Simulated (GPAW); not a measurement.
Computed results, one entry a study.

### KTaO3: optical spectrum from first principles

The structure is cubic, space group Pm-3m (No. 221). Conventional cell: a = 3.988 Å, b = 3.988 Å, c = 3.988 Å, α = 90.00°, β = 90.00°, γ = 90.00°. Nearest to Ta lie 6 O at 1.99 Å. K has 12 O at 2.82 Å nearest. O has 2 Ta at 1.99 Å and 4 K at 2.82 Å nearest. Farther neighbours and most contacts between anions are not listed.

```xyz
5
Lattice="3.9883 0.0000 0.0000 0.0000 3.9883 0.0000 0.0000 0.0000 3.9883" Properties=species:S:1:pos:R:3 pbc="T T T"
Ta    0.0000    0.0000    0.0000
K     1.9942    1.9942    1.9942
O     0.0000    0.0000    1.9942
O     0.0000    1.9942    0.0000
O     1.9942    0.0000    0.0000
```

```yaml
method: DFT, RPBE, plane-wave PAW (GPAW data sets), scalar-relativistic, RPA, optical limit (and 2 further levels or steps)
program: GPAW 26.7.0
settings_of_one_run: response mesh 8×8×8, line width 0.15 eV, local field cutoff 30 eV, cutoff 500 eV, RPA kernel
cost: 3 runs, 88 s in all on 1 thread of AMD EPYC 7R43, shared host (the runs of this entry)
notes: In this version of GPAW the matrix elements of the optical limit are incomplete, which can lower ε − 1 by up to a tenth where first-row anions or d states rule, and shift it by more in d metals. Excitons and phonon-assisted transitions are missing; RPBE gaps are as a rule too small, which pulls the onset down and ε∞ up. Distinct maxima of Im ε, read by a parabola through the highest points, lie at 3.97 eV (5.7), 5.12 eV (6.3), 5.99 eV (5.8) and 10.40 eV (5.1). Spin-orbit coupling is left out although heavy atoms are present.
electronic_dielectric_constant_eps_infinity_mean_over_x_y_and_z_by_symmetry_where_fewer_were_run_rpa: 4.73
main_peak_of_im_epsilon_first_axis: 5.12 eV
```

At this level (RPBE, RPA) KTaO3 has ε∞ = 4.73 and n = 2.19 at 1550 nm, and Im ε peaks at 5.1 eV. On the mesh the gap is 2.22 eV and the least direct gap 2.84 eV, so on this mesh the band edges lie at different points.

[Machine, clock and banner lines and Python warnings are left out of the logs.]

[Logs are printed without paths, hosts, clocks, repeated set-up lines and the standing remarks that a program may print on its own settings, such as how far it seeks lower states.]

[Hosts, paths, dates, database ids (printed as entryN), source tags and the programs' standing remarks are cut or masked in the printed files.]
